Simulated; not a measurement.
# How well the gap of LiMgN (Pnma) can be computed, part 3 of 3

Wanted: the gap of LiMgN (Pnma) by functionals, hybrids and G0W0, carried to the basis limit, with what remains uncertain.

Density functionals, hybrids, G0W0, plane waves, PAW. Known limits of the many-body steps: not at the basis limit; coarse k mesh.

So far. Step 9 (G0W0@LDA, 2×4×2 mesh, 320 empty bands, screening to 108 …): Against the run with 2×4×4 mesh, 320 empty bands, screening to 108 eV, the gap moves by −0.04 eV. Step 10 (G0W0@HSE06, 2×4×4 mesh, 690 empty bands, screening to …): Against the run with 2×4×4 mesh, 690 empty bands, screening to 180 eV on LDA, the gap moves by +0.53 eV, while the start moved by +1.11 eV.

In doubt: masses and optical values from hybrid runs of this build are listed as unsure (steps 10, 13), which bears on the screening that GW takes from such a start.

### Step 11. G0W0@LDA, 2×4×4 mesh, 690 empty bands, screening to 180 eV, plasmon pole

A plasmon pole stands in for the full frequency dependence of the screening; this run shows what that costs in accuracy.

This step: G0W0 on LDA, plane waves, PAW.

Input file input.yaml:

```yaml
crystal:
  lattice:
    - [7.1586, 0.0, 0.0]
    - [0.0, 3.50691, 0.0]
    - [0.0, 0.0, 5.01424]
  atoms:
    - { symbol: Li, position: [0.0948, 0.25, 0.5281] }
    - { symbol: Li, position: [0.4052, 0.75, 0.0281] }
    - { symbol: Li, position: [0.5948, 0.25, 0.9719] }
    - { symbol: Li, position: [0.9052, 0.75, 0.4719] }
    - { symbol: Mg, position: [0.1442, 0.25, 0.0203] }
    - { symbol: Mg, position: [0.3558, 0.75, 0.5203] }
    - { symbol: Mg, position: [0.6442, 0.25, 0.4797] }
    - { symbol: Mg, position: [0.8558, 0.75, 0.9797] }
    - { symbol: "N", position: [0.3792, 0.25, 0.269] }
    - { symbol: "N", position: [0.1208, 0.75, 0.769] }
    - { symbol: "N", position: [0.8792, 0.25, 0.231] }
    - { symbol: "N", position: [0.6208, 0.75, 0.731] }
kpoints:
  mp_grid: { grid: [2, 4, 4] }
hamiltonian:
  xc: lda
scf:
  occupations: { method: fixed }
gw:
  n_empty_bands: 690
  ecut_chi: 180.0
  qp_bands: [v4, c4]
  qp_kpoints: band_edges
  screening: { model: godby_needs }
```

Run with:

```sh
$ dft run input.yaml --threads 3 --pin off --max-ram 92160MiB --backend cuda --events-out ev --progress --plain --runs-dir out --devices 1 --max-vram 13GiB
```

Numbers of over 12 decimals in the logs are rounded to 6 here.

The log of the run:

```text
GPUs: using 1 of 1 available (devices: 1).
[...]
GPU FFT provider: cuFFT
GPU libraries: cuBLAS 13.8.2, cuFFT 12.4.0, cuSOLVER 12.3.4
Crystal: 12 atoms, lattice volume = 125.880 Å³
Basis set: ecut = 420 eV, 2469 PW (Γ)
Bands: 48, of which v1, the nominal top of the filled ones, is band 36 counted from 1 (35 counted from 0)
Symmetry: 8 space group operations
[...]
k-points: 18 of 32
[...]
0    40     11.3609    -6.6450    -4.4675   -11.8551  0.7942    12.1083    12.1035  root
[...]
15    37      9.4946    -6.0841    -3.9255   -10.5963  0.8101    10.0835    10.0813  root
    15    38      9.4946    -6.0841    -3.9255   -10.5963  0.8101    10.0835    10.0813  root
    15    39      9.4946    -6.0841    -3.9255   -10.5963  0.8101    10.0835    10.0813  root
    15    40      9.4946    -6.0841    -3.9255   -10.5963  0.8101    10.0835    10.0813  root
[key lines of the parts left out:]
SCF converged after 7 iterations
Free energy (F): -9917.724787 eV
Fermi energy:    5.729095 eV
```

It took 90 s on 1 × NVIDIA H100 80GB HBM3 (shared by 6 runs) with 3 threads of AMD EPYC 7R13 (Zen 3), shared host; peak memory 4.1 GiB.

Numbers from this step:

| Quantity | Value |
| --- | --- |
| bands summed | 726 |
| plasmon-pole fit frequency | 28.08 eV |
| RPA ε∞ on this mesh (eigenvalues) | 4.832, 5.037, 5.364 |
| plane waves in the screening matrix | 699 |
| G0W0 gap on the mesh | 3.465 eV |
| k of the valence top | 0, 0, 0 |
| k of the conduction bottom | 0, 0, 0 |
| starting gap on the mesh | 2.341 eV |
| least direct G0W0 gap on the computed points | 3.465 eV |

Against the run with 2×4×4 mesh, 690 empty bands, screening to 180 eV, the gap moves by −0.08 eV.

### Step 12. G0W0@LDA, 2×4×4 mesh, 1023 empty bands, screening to 234 eV, hard PAW files

Other atomic data (hard PAW) test the pseudisation: the cutoff goes from 420 to 870 eV, with the same valence electrons. Bands and screening cutoff change too, so the step is no clean test of the files.

Changes to input.yaml since step 11:

```diff
@@ -22,2 +22,3 @@
   xc: lda
+  pseudopotentials: { kind: paw, source: dft }
 scf:
@@ -25,6 +26,6 @@
 gw:
-  n_empty_bands: 690
-  ecut_chi: 180.0
+  n_empty_bands: 1023
+  ecut_chi: 234.0
   qp_bands: [v4, c4]
   qp_kpoints: band_edges
-  screening: { model: godby_needs }
+  screening: { model: contour_deformation }
```

The log of the run:

```text
GPUs: using 1 of 1 available (devices: 1).
[...]
GPU FFT provider: cuFFT
GPU libraries: cuBLAS 13.8.2, cuFFT 12.4.0, cuSOLVER 12.3.4
Crystal: 12 atoms, lattice volume = 125.880 Å³
Basis set: ecut = 870 eV, 7339 PW (Γ)
Bands: 48, of which v1, the nominal top of the filled ones, is band 36 counted from 1 (35 counted from 0)
Symmetry: 8 space group operations
[...]
k-points: 18 of 32
[...]
0    40     11.2711    -6.6458    -4.6181   -11.8546  0.7551    11.8701    11.8618  root
[...]
15    37      9.4039    -6.0881    -3.9878   -10.6002  0.7850     9.9323     9.9281  root
    15    38      9.4039    -6.0881    -3.9878   -10.6002  0.7850     9.9323     9.9281  root
    15    39      9.4039    -6.0881    -3.9878   -10.6002  0.7850     9.9323     9.9281  root
    15    40      9.4039    -6.0881    -3.9878   -10.6002  0.7850     9.9323     9.9281  root
[key lines of the parts left out:]
SCF converged after 8 iterations
Free energy (F): -9917.878834 eV
Fermi energy:    5.638799 eV
```

Elapsed: 2.6 min, on 1 × NVIDIA H100 80GB HBM3 (shared by 6 runs) with 3 threads; peak memory 6.3 GiB; 5.1 min of CPU time.

This step gave:

| Item | Value |
| --- | --- |
| bands summed | 1059 |
| RPA ε∞ on this mesh (eigenvalues) | 4.830, 5.035, 5.360 |
| plane waves in the screening matrix | 1025 |
| G0W0 gap on the mesh | 3.640 eV |
| k of the valence top | 0, 0, 0 |
| k of the conduction bottom | 0, 0, 0 |
| starting gap on the mesh | 2.339 eV |
| least direct G0W0 gap on the computed points | 3.640 eV |

Against the run with 2×4×4 mesh, 690 empty bands, screening to 180 eV, the gap moves by +0.09 eV.

### Step 13. G0W0@PBE0, 2×4×4 mesh, 690 empty bands, screening to 180 eV

This step: G0W0 on PBE0, plane waves, PAW.

Changes to input.yaml since step 12:

```diff
@@ -21,4 +21,3 @@
 hamiltonian:
-  xc: lda
-  pseudopotentials: { kind: paw, source: dft }
+  xc: pbe0
 scf:
@@ -26,4 +25,4 @@
 gw:
-  n_empty_bands: 1023
-  ecut_chi: 234.0
+  n_empty_bands: 690
+  ecut_chi: 180.0
   qp_bands: [v4, c4]
```

The log of the run:

```text
GPUs: using 1 of 1 available (devices: 1).
[...]
GPU FFT provider: cuFFT
GPU libraries: cuBLAS 13.8.2, cuFFT 12.4.0, cuSOLVER 12.3.4
Crystal: 12 atoms, lattice volume = 125.880 Å³
Basis set: ecut = 420 eV, 2469 PW (Γ)
Bands: 48, of which v1, the nominal top of the filled ones, is band 36 counted from 1 (35 counted from 0)
Symmetry: 8 space group operations
[...]
k-points: 18 of 32
[...]
0    39     12.4048    -7.5306    -4.0462   -11.6697  0.8002    12.4978    12.4977  root
     0    40     12.5496    -6.1390    -4.0340   -10.2049  0.8079    12.5815    12.5815  root
[...]
15    37     10.5007    -5.5931    -3.5938    -9.2050  0.8293    10.5188    10.5188  root
    15    38     10.5007    -5.5931    -3.5938    -9.2050  0.8293    10.5188    10.5188  root
    15    39     10.5007    -5.5931    -3.5938    -9.2050  0.8293    10.5188    10.5188  root
    15    40     10.5007    -5.5931    -3.5938    -9.2050  0.8293    10.5188    10.5188  root
[key lines of the parts left out:]
Free energy (F): -10059.588355 eV
Fermi energy:    4.818760 eV
```

Elapsed: 2.3 min, on 1 × NVIDIA H100 80GB HBM3 (shared by 6 runs) with 3 threads; peak memory 3.1 GiB.

This step gave:

```yaml
bands_summed: 726
rpa_eps_infinity_on_this_mesh_eigenvalues: 3.559, 3.629, 3.798
plane_waves_in_the_screening_matrix: 699
g0w0_gap_on_the_mesh: 4.312 eV
k_of_the_valence_top: 0, 0, 0
k_of_the_conduction_bottom: 0, 0, 0
starting_gap_on_the_mesh: 4.146 eV
least_direct_g0w0_gap_on_the_computed_points: 4.312 eV
```

Against the run with 2×4×4 mesh, 690 empty bands, screening to 180 eV on HSE06, the gap moves by +0.23 eV, while the start moved by +0.70 eV.

### Step 14. The ladder

Times are wall times on 1 × NVIDIA H100 80GB HBM3 (shared by 6 runs) with 3 threads of AMD EPYC 7R13 (Zen 3), shared host, good to a factor of about two. G0W0 rows are gaps on the mesh, lowered by the amount that the mesh misses the start's edges, a rough step that assumes the same correction there.

| level | gap (eV) | least direct gap (eV) | time |
| --- | --- | --- | --- |
| LDA | 2.35 | 2.35 | 7.9 s |
| HSE06 | 3.45 | 3.45 | 29 s |
| PBE0 | 4.15 | 4.15 | 30 s |
| G0W0@LDA (113 empty bands) | 3.07 | - | 18 s |
| G0W0@LDA (320 empty bands) | 3.35 | - | 21 s |
| G0W0@LDA (690 empty bands) | 3.55 | - | 75 s |
| G0W0@LDA (320 empty bands, 2×4×2) | 3.30 | - | 14 s |
| G0W0@HSE06 (690 empty bands) | 4.08 | - | 2.3 min |
| G0W0@LDA (690 empty bands, plasmon pole) | 3.46 | - | 90 s |
| G0W0@LDA (1023 empty bands, hard PAW) | 3.64 | - | 2.6 min |
| G0W0@PBE0 (690 empty bands) | 4.31 | - | 2.3 min |

### Step 15. Adding up the best estimate

| term | eV | running total (eV) |
| --- | --- | --- |
| G0W0 on the mesh, top rung | 3.547 | 3.547 |
| to the limit, by a line in one over the bands through the two top rungs | +0.193 | 3.739 |

Changes that are not added in, each against a run with equal bands and cutoff:

| change | eV |
| --- | --- |
| the coarser 2×4×2 mesh (change of the correction alone) | −0.04 |
| start HSE06 | +0.53 |
| plasmon pole in place of full frequency | −0.08 |
| start PBE0 | +0.76 |

### Step 16. Summary of results

- LDA gap: 2.35 eV, direct
- HSE06: 3.45 eV
- PBE0: 4.15 eV
- G0W0, top rung on the mesh: 3.55 eV
- best estimate, G0W0@LDA: 3.74 eV
- GW settings of the top rung: 2×4×4 mesh, 690 empty bands, screening to 180 eV
- known limits: one-shot GW, static lattice; coarse k mesh

**Reading.** The best estimate for G0W0@LDA is 3.74 eV, direct on the mesh, against 2.35 eV at the start. The pair of rungs below gives a limit −0.19 eV away. On hard PAW files with 1059 bands the gap on the mesh is 3.64 eV, against a limit of 3.74 eV on default PAW files; that run is itself short of its own limit, so the pair doesn't isolate the files. Of the changes left open the largest, +0.76 eV, comes from starting at PBE0. Among the functionals HSE06 comes nearest: −0.29 eV from the estimate. That ranking leans on the start chosen for G0W0. The RPA ε∞ on the GW mesh averages 5.1 against 5.0 from perturbation theory, which takes a denser mesh of its own and holds the xc response as well. All runs took 13 min, 86 % of it in G0W0. The 2×4×4 mesh is coarse for this cell (its supercell is 14 Å along the shortest edge). The RPA ε∞ on it, from the LDA start, is 4.83, 5.04 and 5.36; such meshes misread the long-range screening, most where the gap is narrow.

[Paths, hosts, dates, memory and timing lines, banners, echoed tables and standing remarks are left out of the program output.]

[Logs are printed without paths, hosts, clocks, repeated set-up lines and the standing remarks that a program may print on its own settings, such as how far it seeks lower states.]

[Runs of the session that timed out or met a known fault of the program may be left out.]

[Cells called generated may have been cut or substituted from an entry of the Crystallography Open Database or the Materials Project.]

[Hosts, paths, dates, database ids (printed as entryN), source tags and the programs' standing remarks are cut or masked in the printed files.]
